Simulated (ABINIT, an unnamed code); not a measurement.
An input for ABINIT 10.8.3 (KIO3 (R3)):

```
acell 3*1.0 Angstrom
rprim 
  3.155098949409 1.821597227778 2.678999402088
  -3.155098949409 1.821597227778 2.678999402088
  0.000000000000 -3.643194455506 2.678999402123
ntypat 3
znucl 19 53 8
natom 5
typat 1 2 3 3 3
xred 
  0.505789000000 0.505789000000 0.505789000000
  0.004742000000 0.004742000000 0.004742000000
  0.599984000000 0.035378000000 0.057337000000
  0.035378000000 0.057337000000 0.599984000000
  0.057337000000 0.599984000000 0.035378000000
pp_dirpath "pseudos"
pseudos "K.upf, I.upf, O.upf"
ecut 36
ngkpt 4 4 4
nshiftk 1
shiftk 0 0 0
kptopt 1
chksymbreak 0
iscf -2
irdden 1
istwfk *1
nband 84
nbdbuf 6
tolwfr 1e-09
nstep 60
prtvol 0
indata_prefix "in"
outdata_prefix "out"
tmpdata_prefix "tmp"
```

```sh
OMP_NUM_THREADS=1 mpirun -n 4 abinit run.abi > log
```

Estimate wall time and host memory on 4 MPI ranks of Arm Neoverse V2, shared host.

It took 49 s; on shared hardware allow 25 s to 98 s. Peak host memory was 0.41 GiB.

[Paths, hosts, dates, memory and timing lines, banners, echoed tables and standing remarks are left out of the program output.]

[Logs are printed without paths, hosts, clocks, repeated set-up lines and the standing remarks that a program may print on its own settings, such as how far it seeks lower states.]

[Runs of the session that timed out or met a known fault of the program may be left out.]

[Hosts, paths, dates, database ids (printed as entryN), source tags and the programs' standing remarks are cut or masked in the printed files.]

[G0W0 gaps are taken among the corrected bands and points alone; a level outside them can change the order at an edge.]

[Where the unnamed code stands beside ABINIT at settings called matched, ABINIT's density can come from a denser mesh and the files from another edition; pairs whose starting gaps differed by over 0.03 eV were left out, so agreement reads better than it is.]
